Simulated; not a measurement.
# BN (F-43m): V_N-H, q = +1

Wanted: the geometry of V_N-H at charge +1 in BN (F-43m), and the states that it brings. We take a cell of 72 host atoms with 1 N taken out and 1 H put in.

Method: plane-wave PAW DFT, PBEsol; relaxation and single points of a defect supercell at fixed charge in a uniform background.

## Step 1: The structure

The cell holds 72 atoms: 36 B, 35 N and 1 H. Cell: a = 7.649 Å, b = 7.649 Å, c = 10.199 Å, α = 60.0°, β = 60.0°, γ = 60.0°. It derives from BN (space group F-43m). Nearest the centre at fractional (0.417, 0.417, 0.562): H72 at 0.14 Å, B60 at 1.56 Å, B44 at 1.56 Å, B38 at 1.56 Å, B37 at 1.56 Å, N61 at 2.55 Å, N45 at 2.55 Å, N39 at 2.55 Å. The cell carries charge +1.

Structure file:

```xyz
72
Lattice="0.0000 5.4087 5.4087 5.4087 0.0000 5.4087 7.2116 7.2116 0.0000" Properties=species:S:1:pos:R:3 pbc="T T T"
B     0.0000    0.0000    0.0000
N     0.9014    0.9014    0.9014
B     1.8029    1.8029    0.0000
N     2.7043    2.7043    0.9014
B     3.6058    3.6058    0.0000
N     4.5072    4.5072    0.9014
B     5.4087    5.4087    0.0000
N     6.3101    6.3101    0.9014
B     1.8029    0.0000    1.8029
N     2.7043    0.9014    2.7043
B     3.6058    1.8029    1.8029
N     4.5072    2.7043    2.7043
B     5.4087    3.6058    1.8029
N     6.3101    4.5072    2.7043
B     7.2116    5.4087    1.8029
N     8.1130    6.3101    2.7043
B     3.6058    0.0000    3.6058
N     4.5072    0.9014    4.5072
B     5.4087    1.8029    3.6058
N     6.3101    2.7043    4.5072
B     7.2116    3.6058    3.6058
N     8.1130    4.5072    4.5072
B     9.0145    5.4087    3.6058
N     9.9159    6.3101    4.5072
B     0.0000    1.8029    1.8029
N     0.9014    2.7043    2.7043
B     1.8029    3.6058    1.8029
N     2.7043    4.5072    2.7043
B     3.6058    5.4087    1.8029
N     4.5072    6.3101    2.7043
B     5.4087    7.2116    1.8029
N     6.3101    8.1130    2.7043
B     1.8029    1.8029    3.6058
N     2.7043    2.7043    4.5072
B     3.6058    3.6058    3.6058
N     4.5072    4.5072    4.5072
B     5.4087    5.4087    3.6058
B     7.2116    7.2116    3.6058
N     8.1130    8.1130    4.5072
B     3.6058    1.8029    5.4087
N     4.5072    2.7043    6.3101
B     5.4087    3.6058    5.4087
N     6.3101    4.5072    6.3101
B     7.2116    5.4087    5.4087
N     8.1130    6.3101    6.3101
B     9.0145    7.2116    5.4087
N     9.9159    8.1130    6.3101
B     0.0000    3.6058    3.6058
N     0.9014    4.5072    4.5072
B     1.8029    5.4087    3.6058
N     2.7043    6.3101    4.5072
B     3.6058    7.2116    3.6058
N     4.5072    8.1130    4.5072
B     5.4087    9.0145    3.6058
N     6.3101    9.9159    4.5072
B     1.8029    3.6058    5.4087
N     2.7043    4.5072    6.3101
B     3.6058    5.4087    5.4087
N     4.5072    6.3101    6.3101
B     5.4087    7.2116    5.4087
N     6.3101    8.1130    6.3101
B     7.2116    9.0145    5.4087
N     8.1130    9.9159    6.3101
B     3.6058    3.6058    7.2116
N     4.5072    4.5072    8.1130
B     5.4087    5.4087    7.2116
N     6.3101    6.3101    8.1130
B     7.2116    7.2116    7.2116
N     8.1130    8.1130    8.1130
B     9.0145    9.0145    7.2116
N     9.9159    9.9159    8.1130
H     6.2301    6.3902    4.4272
```

Screening for the image-charge correction: ε∞ = 4.63, ε0 = 6.91, computed on the host (DFPT, PBEsol).

The cell's shortest repeat is 7.6 Å.

The run is spin-polarised, with the moment locked to 1 μB.

## Step 2: Relaxing the atoms, PBEsol

Each atom starts 0.08 Å or so off its site in a random direction. Forces are taken at one point at (¼, ¼, ¼). The cell holds 1 electron fewer than the neutral one, with a uniform background that keeps it neutral on the whole. The electron count is odd, so at least one spin is unpaired; this run locks the moment at 1 μB.

Contents of qp1_M1.relax/input.yaml:

```yaml
crystal:
  lattice:
    - [0.0, 1.8028977, 1.8028977]
    - [1.8028977, 0.0, 1.8028977]
    - [1.8028977, 1.8028977, 0.0]
  atoms:
    - { symbol: B, position: [0.0, 0.0, 0.0] }
    - { symbol: "N", position: [0.25, 0.25, 0.25] }
  supercell: [3, 3, 4]
  defects:
    - { vacancy: 37 }
    - { interstitial: { symbol: H, position: [0.424066, 0.394467, 0.56805] } }
total_charge: 1
basis:
  ecutwfc: 420
  xc_grid: 2
hamiltonian:
  xc: pbesol
kpoints:
  mp_grid: { grid: [1, 1, 1], shift: [0.25, 0.25, 0.25] }
magnetization:
  spin_polarized: true
  initial_magnetization: 1
  spin_locking: { lock_magnetization: hard }
scf:
  occupations: { method: fixed }
  max_iter: 80
output:
  forces: true
  charged_corrections:
    epsilon: 4.63
    static_epsilon: 6.91
    defect_position: [0.416667, 0.416667, 0.5625]
relax:
  f_tol: 0.01
  max_steps: 80
  random_displacement: { amplitude: 0.08, seed: 9785 }
checkpoint:
  write: "../qp1_M1.relax.run"
  compress: false
  write_wavefunctions: true
  write_every: 100000
```

The run is started by

```
> dft run input.yaml --threads 2 --pin off --max-ram 3768MiB --backend cpu --events-out ev --progress --plain --runs-dir out
```

Numbers of over 12 decimals in the logs are rounded to 6 here.

Output:

```text
[... repeated set-up lines and file paths are left out, and long positions are rounded to six places ...]
Engine: dft, x86_64-unknown-linux-gnu
Pseudopotentials: kind: paw
Pseudopotential: B, paw, valence charge 3, recommended cutoff 420 eV (normal), B.paw
Pseudopotential: N, paw, valence charge 5, recommended cutoff 420 eV (normal), N.paw
Pseudopotential: H, paw, valence charge 1, recommended cutoff 420 eV (normal), H.paw
Functional definition: PBEsol
  exchange = pbesol_x
  correlation = pbesol_c
Crystal: 72 atoms, lattice volume = 421.935 Å³
Basis set: ecut = 420 eV, 8255 PW (Γ), exchange–correlation on 108×108×144 points (8 copies of the dense FFT grid, shifted against one another)
Bands: 214, of which v1, the nominal top of the filled ones, is band 142 counted from 1 (141 counted from 0)
Symmetry: 1 space group operations
k-points: 1
Non-local potential: B, projectors of the file, l = 0: 2, l = 1: 2, l = 2: 1
Non-local potential: N, projectors of the file, l = 0: 2, l = 1: 2, l = 2: 1
Non-local potential: H, projectors of the file, l = 0: 2, l = 1: 1
PAW form: soft (Blöchl's): semilocal exchange-correlation on the pseudo side does not see the compensation charge
PAW frozen core: B, regenerated for the run's functional, and the local potential with it (the file was generated under x = pbe(κ = 0.804, μ = 0.219515), c = pbe(β = 0.066725))
PAW frozen core: N, regenerated for the run's functional, and the local potential with it (the file was generated under x = pbe(κ = 0.804, μ = 0.219515), c = pbe(β = 0.066725))
PAW one-centre angular grid: B, 110 points (default); XC on 64 Gauss nodes
PAW one-centre angular grid: N, 110 points (default); XC on 64 Gauss nodes
PAW one-centre angular grid: H, 110 points (default); XC on 64 Gauss nodes
Initial density: superposition of atomic densities (chi_scale 0.1, normalization cell, long waves kept (reshape's long-wave potential 0.20 eV rms))
Starting moments: Σ|m| = 1 μB on 72 of 72 sites
Initial wavefunctions: pseudopotential atomic-orbital guess
Functional: x = pbesol(κ = 0.804, μ = 0.123457), c = pbesol(β = 0.046)
SCF iter   1: F=—  HF=-18875.522493 eV  |F-HF|=—  |Δ(HF+E_count)|=         —  Δρ=7.41e-2 (↑7.31e-2 ↓7.41e-2)  dr2=7.52e1  dr2_m=1.16e-1  M=1.000 μB ∫|m|=1.002 μB  β_m=0.30  ethr=3.10e-3  ⟨swp⟩=5.0  Hψ=1462  notcnv=0  defer=140
preconditioner: auto → Resta (q_TF=auto, 2.553 Å⁻¹)  ε∞=3.9  [insulator: Δε(μ)=0.066 eV  Ē_g=17.826 eV  n_scr=120 (ndim 8)  ℏωp=30.4 eV  f_vac=0.000  ε∞_Penn≈3.9]
spin=Collinear: Resta preconditioning applied to the charge; magnetization (m = ρ↑ − ρ↓) channel mixes plain (no charge-response kernel on spin).
SCF iter   2: F=—  HF=-18859.025632 eV  |F-HF|=—  |Δ(HF+E_count)|=    1.65e1  Δρ=4.58e-2 (↑4.58e-2 ↓4.58e-2)  dr2=2.68e1  dr2_m=1.16e-1  M=1.000 μB ∫|m|=1.006 μB  β_m=0.50  ethr=3.10e-3  ⟨swp⟩=2.0  Hψ=724  notcnv=0  defer=140
SCF iter   3: F=—  HF=-18850.830276 eV  |F-HF|=—  |Δ(HF+E_count)|=    8.20e0  Δρ=2.13e-2 (↑2.13e-2 ↓1.46e-2)  dr2=4.11e0  dr2_m=2.09e-1  M=1.000 μB ∫|m|=1.070 μB  β_m=0.54  ethr=3.10e-3  ⟨swp⟩=2.5  Hψ=656  notcnv=0  defer=140
SCF iter   4: F=—  HF=-18850.128034 eV  |F-HF|=—  |Δ(HF+E_count)|=   7.02e-1  Δρ=9.53e-3 (↑9.53e-3 ↓5.92e-3)  dr2=7.94e-1  dr2_m=5.14e-2  M=1.000 μB ∫|m|=1.066 μB  β_m=0.55  ethr=1.45e-3  ⟨swp⟩=2.5  Hψ=452  notcnv=0  defer=141
SCF iter   5: F=—  HF=-18850.042018 eV  |F-HF|=—  |Δ(HF+E_count)|=   8.60e-2  Δρ=4.00e-3 (↑4.00e-3 ↓1.45e-3)  dr2=9.00e-2  dr2_m=1.41e-2  M=1.000 μB ∫|m|=1.041 μB  β_m=0.62  ethr=2.80e-4  ⟨swp⟩=2.5  Hψ=509  notcnv=0  defer=141
SCF iter   6: F=—  HF=-18850.050733 eV  |F-HF|=—  |Δ(HF+E_count)|=   8.71e-3  Δρ=1.56e-3 (↑1.56e-3 ↓7.72e-4)  dr2=1.81e-2  dr2_m=1.69e-3  M=1.000 μB ∫|m|=1.042 μB  β_m=0.66  ethr=3.18e-5  ⟨swp⟩=2.5  Hψ=405  notcnv=0  defer=141
SCF iter   7: F=—  HF=-18850.053520 eV  |F-HF|=—  |Δ(HF+E_count)|=   2.79e-3  Δρ=1.63e-3 (↑1.63e-3 ↓3.07e-4)  dr2=1.50e-2  dr2_m=2.55e-3  M=1.000 μB ∫|m|=1.043 μB  β_m=0.58  ethr=6.38e-6  ⟨swp⟩=2.0  Hψ=402  notcnv=0  defer=141
SCF iter   8: F=—  HF=-18850.053988 eV  |F-HF|=—  |Δ(HF+E_count)|=   4.68e-4  Δρ=1.62e-3 (↑1.62e-3 ↓1.81e-4)  dr2=1.50e-2  dr2_m=2.53e-3  M=1.000 μB ∫|m|=1.043 μB  β_m=0.79  ethr=5.30e-6  ⟨swp⟩=1.5  Hψ=294  notcnv=0  defer=140
SCF iter   9: F=—  HF=-18850.054015 eV  |F-HF|=—  |Δ(HF+E_count)|=   2.61e-5  Δρ=9.07e-4 (↑9.07e-4 ↓6.87e-5)  dr2=4.88e-3  dr2_m=7.90e-4  M=1.000 μB ∫|m|=1.043 μB  β_m=0.90  ethr=5.28e-6  ⟨swp⟩=2.0  Hψ=401  notcnv=0  defer=138
SCF iter  10: F=—  HF=-18850.053915 eV  |F-HF|=—  |Δ(HF+E_count)|=   9.94e-5  Δρ=1.37e-4 (↑1.37e-4 ↓1.90e-5)  dr2=1.16e-4  dr2_m=1.75e-5  M=1.000 μB ∫|m|=1.043 μB  β_m=0.86  ethr=1.72e-6  ⟨swp⟩=2.0  Hψ=401  notcnv=0  defer=137
SCF iter  11: F=—  HF=-18850.053652 eV  |F-HF|=—  |Δ(HF+E_count)|=   2.63e-4  Δρ=3.54e-5 (↑3.54e-5 ↓5.13e-6)  dr2=7.62e-6  dr2_m=1.19e-6  M=1.000 μB ∫|m|=1.043 μB  β_m=0.93  ethr=4.11e-8  ⟨swp⟩=2.5  Hψ=535  notcnv=0  defer=137
SCF iter  12: F=—  HF=-18850.053652 eV  |F-HF|=—  |Δ(HF+E_count)|=   4.26e-8  Δρ=1.16e-5 (↑1.16e-5 ↓3.22e-6)  dr2=8.85e-7  dr2_m=1.14e-7  M=1.000 μB ∫|m|=1.043 μB  β_m=0.76  ethr=8.83e-10  ⟨swp⟩=3.0  Hψ=983  notcnv=0
SCF iter  13: F=-18850.053652 eV  HF=-18850.053652 eV  |F-HF|=6.40e-9  |Δ(HF+E_count)|=   6.21e-8  Δρ=1.46e-6 (↑1.46e-6 ↓7.76e-7)  dr2=1.40e-8  dr2_m=2.64e-9  M=1.000 μB ∫|m|=1.043 μB  ethr=3.13e-10  ⟨swp⟩=3.0  Hψ=739  notcnv=0
SCF 1 converged in 13 iterations: F = -18850.053652 eV  dr2 = 1.40e-8
  greatest PAW one-centre occupation: 0.792 electrons in one spin orbital (limit 2), on the N atom at site 21 (counted from 0), in its partial waves of l = 0
relax step   1: F+E_penalty+E_count = -18850.05365177 eV  Δ(F+E_penalty+E_count) = +0.000e0 eV  max|allowed force component| = 5.044e0 eV/Å  Δτ_max = 0.0000 Å  (13 SCF iters, dr2 threshold 2.50e-6 eV, accepted)
[... the SCF cycles and remarks between the steps are left out from here to the last step ...]
relax step   2: F+E_penalty+E_count = -18857.11222370 eV  Δ(F+E_penalty+E_count) = -7.059e0 eV  max|allowed force component| = 2.201e0 eV/Å  Δτ_max = 0.1117 Å  (6 SCF iters, dr2 threshold 1.00e-4 eV, accepted)
relax step   3: F+E_penalty+E_count = -18859.17396175 eV  Δ(F+E_penalty+E_count) = -2.062e0 eV  max|allowed force component| = 1.352e0 eV/Å  Δτ_max = 0.1158 Å  (7 SCF iters, dr2 threshold 1.00e-4 eV, accepted)
relax step   4: F+E_penalty+E_count = -18859.35134285 eV  Δ(F+E_penalty+E_count) = -1.774e-1 eV  max|allowed force component| = 4.705e-1 eV/Å  Δτ_max = 0.0767 Å  (5 SCF iters, dr2 threshold 1.00e-4 eV, accepted)
[...]
relax step  10: F+E_penalty+E_count = -18859.58952834 eV  Δ(F+E_penalty+E_count) = +2.809e-3 eV  max|allowed force component| = 2.477e-1 eV/Å  Δτ_max = 0.1476 Å  (7 SCF iters, dr2 threshold 6.05e-6 eV, rejected (line search))
relax step  11: F+E_penalty+E_count = -18859.61116219 eV  Δ(F+E_penalty+E_count) = -1.882e-2 eV  max|allowed force component| = 9.552e-2 eV/Å  Δτ_max = 0.0717 Å  (8 SCF iters, accepted)
relax step  12: F+E_penalty+E_count = -18859.61439810 eV  Δ(F+E_penalty+E_count) = -3.236e-3 eV  max|allowed force component| = 4.718e-2 eV/Å  Δτ_max = 0.0570 Å  (6 SCF iters, dr2 threshold 1.16e-6 eV, accepted)
relax step  13: F+E_penalty+E_count = -18859.61477176 eV  Δ(F+E_penalty+E_count) = -3.737e-4 eV  max|allowed force component| = 3.940e-2 eV/Å  Δτ_max = 0.0080 Å  (6 SCF iters, dr2 threshold 4.27e-7 eV, accepted)
relax step  14: F+E_penalty+E_count = -18859.61510415 eV  Δ(F+E_penalty+E_count) = -3.324e-4 eV  max|allowed force component| = 1.164e-2 eV/Å  Δτ_max = 0.0018 Å  (6 SCF iters, dr2 threshold 3.79e-7 eV, accepted)
relax step  15: F+E_penalty+E_count = -18859.61509634 eV  Δ(F+E_penalty+E_count) = +7.809e-6 eV  max|allowed force component| = 1.407e-2 eV/Å  Δτ_max = 0.0024 Å  (5 SCF iters, rejected (line search))
relax step  16: F+E_penalty+E_count = -18859.61510415 eV  Δ(F+E_penalty+E_count) = +1.564e-10 eV  max|allowed force component| = 1.164e-2 eV/Å  Δτ_max = 0.0000 Å  (5 SCF iters, accepted)
relax step  17: F+E_penalty+E_count = -18859.61509625 eV  Δ(F+E_penalty+E_count) = +7.900e-6 eV  max|allowed force component| = 1.409e-2 eV/Å  Δτ_max = 0.0024 Å  (5 SCF iters, rejected (line search))
relax step  18: F+E_penalty+E_count = -18859.61509601 eV  Δ(F+E_penalty+E_count) = +8.139e-6 eV  max|allowed force component| = 1.401e-2 eV/Å  Δτ_max = 0.0012 Å  (5 SCF iters, rejected (line search))
SCF iter   1: F=—  HF=-18859.615124 eV  |F-HF|=—  |Δ(HF+E_count)|=         —  Δρ=3.23e-5 (↑3.23e-5 ↓2.95e-5)  dr2=1.29e-5  dr2_m=2.05e-7  M=1.000 μB ∫|m|=1.086 μB  β_m=0.30  ethr=3.18e-8  ⟨swp⟩=4.0  Hψ=827  notcnv=0  defer=137
SCF iter   2: F=—  HF=-18859.615122 eV  |F-HF|=—  |Δ(HF+E_count)|=   2.22e-6  Δρ=2.16e-5 (↑2.16e-5 ↓1.99e-5)  dr2=5.31e-6  dr2_m=9.89e-8  M=1.000 μB ∫|m|=1.086 μB  β_m=0.57  ethr=4.55e-9  ⟨swp⟩=1.0  Hψ=444  notcnv=0  defer=137
SCF iter   3: F=—  HF=-18859.615120 eV  |F-HF|=—  |Δ(HF+E_count)|=   1.52e-6  Δρ=3.76e-6 (↑3.76e-6 ↓3.47e-6)  dr2=1.21e-7  dr2_m=4.68e-9  M=1.000 μB ∫|m|=1.086 μB  β_m=0.63  ethr=1.87e-9  ⟨swp⟩=2.0  Hψ=504  notcnv=0  defer=137
iter 4 did not close the SCF: its close was put off for a magnetic moment that had not settled (scf_convergence_deferred on its scf_iter line)
SCF iter   4: F=-18859.615120 eV  HF=-18859.615120 eV  |F-HF|=2.49e-9  |Δ(HF+E_count)|=   2.01e-8  Δρ=8.86e-7 (↑8.86e-7 ↓8.51e-7)  dr2=8.21e-9  dr2_m=3.99e-10  M=1.000 μB ∫|m|=1.086 μB  β_m=0.73  ethr=3.53e-11  ⟨swp⟩=3.0  Hψ=994  notcnv=0
SCF iter   5: F=-18859.615120 eV  HF=-18859.615120 eV  |F-HF|=5.46e-11  |Δ(HF+E_count)|=  2.73e-10  Δρ=1.92e-7 (↑1.90e-7 ↓1.92e-7)  dr2=4.10e-10  dr2_m=2.73e-11  M=1.000 μB ∫|m|=1.086 μB  ethr=2.90e-12  ⟨swp⟩=1.0  Hψ=936  notcnv=0
SCF 19 converged in 5 iterations: F = -18859.615120 eV  dr2 = 4.10e-10
relax step  19: F+E_penalty+E_count = -18859.61512045 eV  Δ(F+E_penalty+E_count) = -1.630e-5 eV  max|allowed force component| = 9.619e-4 eV/Å  Δτ_max = 0.0006 Å  (5 SCF iters, accepted)
NSCF: frozen V_eff on 1 k-points
the band table was solved once a step of the walk had ended and its energy, with any forces and stress, was formed, with the checks that follow a solve (2324 applications of the Hamiltonian). They found nothing against the state; [...]
SCF converged after 5 iterations
Magnetization: 1.0000 μB (142.0000 up, 141.0000 down)
Absolute magnetization: 1.0880 μB (∫|ρ↑−ρ↓|, with the PAW one-centre terms)
Spin contamination: 0.0027 ħ² per cell (⟨S²⟩ above its minimum at these occupations)
Per-site moments (μB) at R_I (Å): [(0.000148731, 0.642701), (0.000208407, 0.640965), (0.000318811, 0.643057), [... 69 left out ...]
Free energy (F): -18859.615120 eV
Harris-Foulkes:  -18859.615120 eV  (|F-HF|=5.46e-11)
Internal energy: -18859.615120 eV  (E = F + TS)
E sigma→0 (E₀):  -18859.615120 eV
Fermi energy:    13.771758 (↑ 13.771758, ↓ 10.764798) eV
--- Per-component energies (eV) ---
  E_band       = 893.250689
  E_kinetic    = 6535.779138
  E_local      = -6379.057120  (includes V_loc(G=0)·N_el)
  E_nonlocal   = 1997.814084
  E_hartree    = 1810.160050
  E_xc         = -3275.504897
  E_vxc        = -4087.252895  (∫ρ·V_xc dr)
  E_paw        = -7026.419557  (= ΣΔE_a)
  E_vpaw       = -794.354935  (= ΣTr[D̂ρ^β])
  E_aug_tail   = 0.002267  (compensation charges beyond the density's cutoff)
  E_ewald      = -12523.902138
  E_core_change = 1.513052  (= ΣΔE_core)
  E_smearing   = -0.000000  (= −TS)
  E_closure    = 0.000000  (closes the sum)
  E_deformation_potential = 20.755284  (in the stress; not in F)
  Σ components = -18859.615120   (vs F -18859.615120, Δ=0.00e0)
--- Forces (eV/Å), atoms counted from 1 ---
  atom   1  B     -0.00025863    -0.00005305    -0.00002210
  atom   2  N     -0.00010662    -0.00011571     0.00008193
  [... 34 atoms left out ...]
  atom  37  B     -0.00007732     0.00007280     0.00020096
  atom  38  B     -0.00008158     0.00092538     0.00080777
  atom  39  N     -0.00029028    -0.00003348    -0.00053654
  [... 3 atoms left out ...]
  atom  43  N     -0.00059772    -0.00010226     0.00007912
  atom  44  B      0.00039812     0.00000623    -0.00033587
  atom  45  N      0.00022127     0.00009456    -0.00013325
  [... 13 atoms left out ...]
  atom  59  N      0.00023743    -0.00067353    -0.00040246
  atom  60  B      0.00095375     0.00043387    -0.00093295
  atom  61  N      0.00018498    -0.00013552    -0.00061930
  [... 10 atoms left out ...]
  atom  72  H      0.00096195     0.00087988     0.00057555
  max |Σ_I F_I| component: 2.95e-6 eV/Å
--- Charged-cell corrections in eV (Makov–Payne, q = +1.000 e, ε = 6.910) ---
  F (periodic)     = -18859.615120  (uncorrected; the corrections below are reported, never added to it)
  E_corr1          = +0.394852  (monopole, q²α_M/2εL)
  F Makov-Payne    = -18859.220268  (F + E_corr1; no measured alignment; for a localised charge, not one spread in a band: unchecked)
  no potential alignment in this run, which stands beside a crystal: run the host's input off dft write-host-input, and read the two finished runs by dft place-levels (neither reads a slab, a wire or a sheet, whose cell leaves a vacuum)
--- Band table (eV) ---
  k-point 0 ↑: bands = ["-9.0699", "-7.9053", "-7.6855", "-7.5154", [... 206 left out ...] "22.8909", "22.9321", "22.9615", "22.9638"]
  k-point 0 ↓: bands = ["-9.0571", "-7.8929", "-7.6742", "-7.5043", [... 206 left out ...] "22.9016", "22.9465", "22.9785", "22.9890"]
--- Relaxed structure (19 steps of the walk, 15 accepted, 0 SCFs on fresh bases) ---
  F+E_penalty+E_count = -18859.61512045 eV   max|allowed force component| = 9.619e-4 eV/Å
  atoms:
    - { symbol: B, position: [-0.000625, 0.001154, 0.000163] }
    - { symbol: N, position: [0.083089, 0.084868, 0.062714] }
    [... 34 atoms left out ...]
    - { symbol: B, position: [0.325544, 0.327320, 0.494572] }
    - { symbol: B, position: [0.325728, 0.327516, 0.771161] }
    - { symbol: N, position: [0.416393, 0.418176, 0.813120] }
    [... 3 atoms left out ...]
    - { symbol: N, position: [0.416785, 0.747946, 0.315027] }
    - { symbol: B, position: [0.326997, 0.693423, 0.495542] }
    - { symbol: N, position: [0.417186, 0.750959, 0.563238] }
    [... 13 atoms left out ...]
    - { symbol: N, position: [0.746179, 0.418560, 0.315021] }
    - { symbol: B, position: [0.691667, 0.328767, 0.495532] }
    - { symbol: N, position: [0.749183, 0.418963, 0.563236] }
    [... 10 atoms left out ...]
    - { symbol: H, position: [0.392314, 0.394087, 0.544500] }
```

The job ended after 6.2 min (2 threads of AMD EPYC 7R43, shared host; peak memory 1.4 GiB).

Step by step:

```csv
step,energy less that of the first step (eV),largest force component (eV/Å)
1,0.0000,5.0438
2,-7.0586,2.2006
3,-9.1203,1.3521
4,-9.2977,0.4705
5,-9.3655,0.6086
6,-9.4731,0.2807
7,-9.4895,0.1682
8,-9.5103,0.6111
9,-9.5387,0.2180
10,-9.5359,0.2477
11,-9.5575,0.0955
12,-9.5607,0.0472
13,-9.5611,0.0394
14,-9.5615,0.0116
15,-9.5614,0.0141
16,-9.5615,0.0116
17,-9.5614,0.0141
18,-9.5614,0.0140
19,-9.5615,0.0010
```

Relaxation steps 10, 15, 17, 18 were tried and not accepted.

The atoms that moved most (Å, from the sites as typed, ahead of the random displacement, the mean shift of all atoms taken out):

```csv
atom,dx,dy,dz,length
H72,-0.179,-0.337,-0.177,0.421
B38,0.114,0.116,-0.076,0.179
B60,-0.064,0.108,0.107,0.165
B44,0.105,-0.062,0.107,0.163
B37,-0.079,-0.077,-0.078,0.135
B33,0.021,0.024,-0.011,0.034
N16,-0.014,0.005,0.025,0.029
N22,-0.013,0.025,-0.003,0.028
```

The largest force component ends at 0.0010 eV/Å, within the tolerance of 0.01 eV/Å. The energy fell by 9.56 eV, counted from the randomly displaced start.

The atoms nearest to the centre after the run:

```csv
atom,distance (Å)
H72,0.443
B37,1.693
B60,1.718
B44,1.729
B38,1.738
N53,2.518
N32,2.518
N59,2.522
N16,2.525
N43,2.529
N22,2.531
N61,2.556
N39,2.561
N45,2.563
N30,2.565
N14,2.571
```

Neighbours of the added atoms: H72: B37 1.25, B44 1.92, B60 1.92 Å.

(Part 1 of 2 ends here.)

[Logs are printed without paths, hosts, clocks, repeated set-up lines and the standing remarks that a program may print on its own settings, such as how far it seeks lower states.]

[Hosts, paths, dates, database ids (printed as entryN), source tags and the programs' standing remarks are cut or masked in the printed files.]

[A defect's name tells the site on which it was built; relaxed atoms can leave that site.]

[For some hosts the program warned that the k-mesh of the response run may be too coarse for force constants and the static dielectric constant; such warnings are not shown here.]
